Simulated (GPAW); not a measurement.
Entries from a set of simulations; values are calculated unless marked as measured.

**AlP: optical spectrum from first principles**

The structure is cubic, space group F-43m (No. 216). Conventional cell: a = 5.451 Å, b = 5.451 Å, c = 5.451 Å, α = 90.00°, β = 90.00°, γ = 90.00°. P has 4 Al at 2.36 Å nearest. Al has 4 P at 2.36 Å nearest. Farther neighbours are not listed.

```
P Al
1.0
     0.00000    2.72550    2.72550
     2.72550    0.00000    2.72550
     2.72550    2.72550    0.00000
P Al
1 1
Direct
  0.75000 0.75000 0.75000
  0.00000 0.00000 0.00000
```

* method: DFT, LDA, plane-wave PAW (GPAW data sets), scalar-relativistic, RPA, optical limit (and 1 further level or step)
* program: GPAW 26.7.0
* settings of one run: response mesh 11×11×11, line width 0.15 eV, local field cutoff 50 eV, cutoff 500 eV, RPA kernel
* cost: 2 runs, 48 s in all on 1 thread of Arm Neoverse V2, shared host (the runs of this entry)
* notes: The database entry behind the starting cell differs from later determinations by our own check (0.1 to 0.3 % short, probably kX units). Excitons and phonon-assisted transitions are missing; LDA gaps are as a rule too small, which pulls the onset down and ε∞ up. Distinct maxima of Im ε, read by a parabola through the highest points, lie at 4.41 eV (22) and 5.56 eV (14).
* electronic dielectric constant ε∞, mean over x, y and z (by symmetry where fewer were run) (RPA): 8.01
* main peak of Im epsilon, first axis: 4.41 eV

At this level (LDA, RPA) AlP has ε∞ = 8.01 and n = 2.87 at 1550 nm, and Im ε peaks at 4.4 eV. On the mesh the gap is 1.49 eV and the least direct gap 3.16 eV, so on this mesh the band edges lie at different points.

[Machine, clock and banner lines and Python warnings are left out of the logs.]

[Logs are printed without paths, hosts, clocks, repeated set-up lines and the standing remarks that a program may print on its own settings, such as how far it seeks lower states.]

[Hosts, paths, dates, database ids (printed as entryN), source tags and the programs' standing remarks are cut or masked in the printed files.]
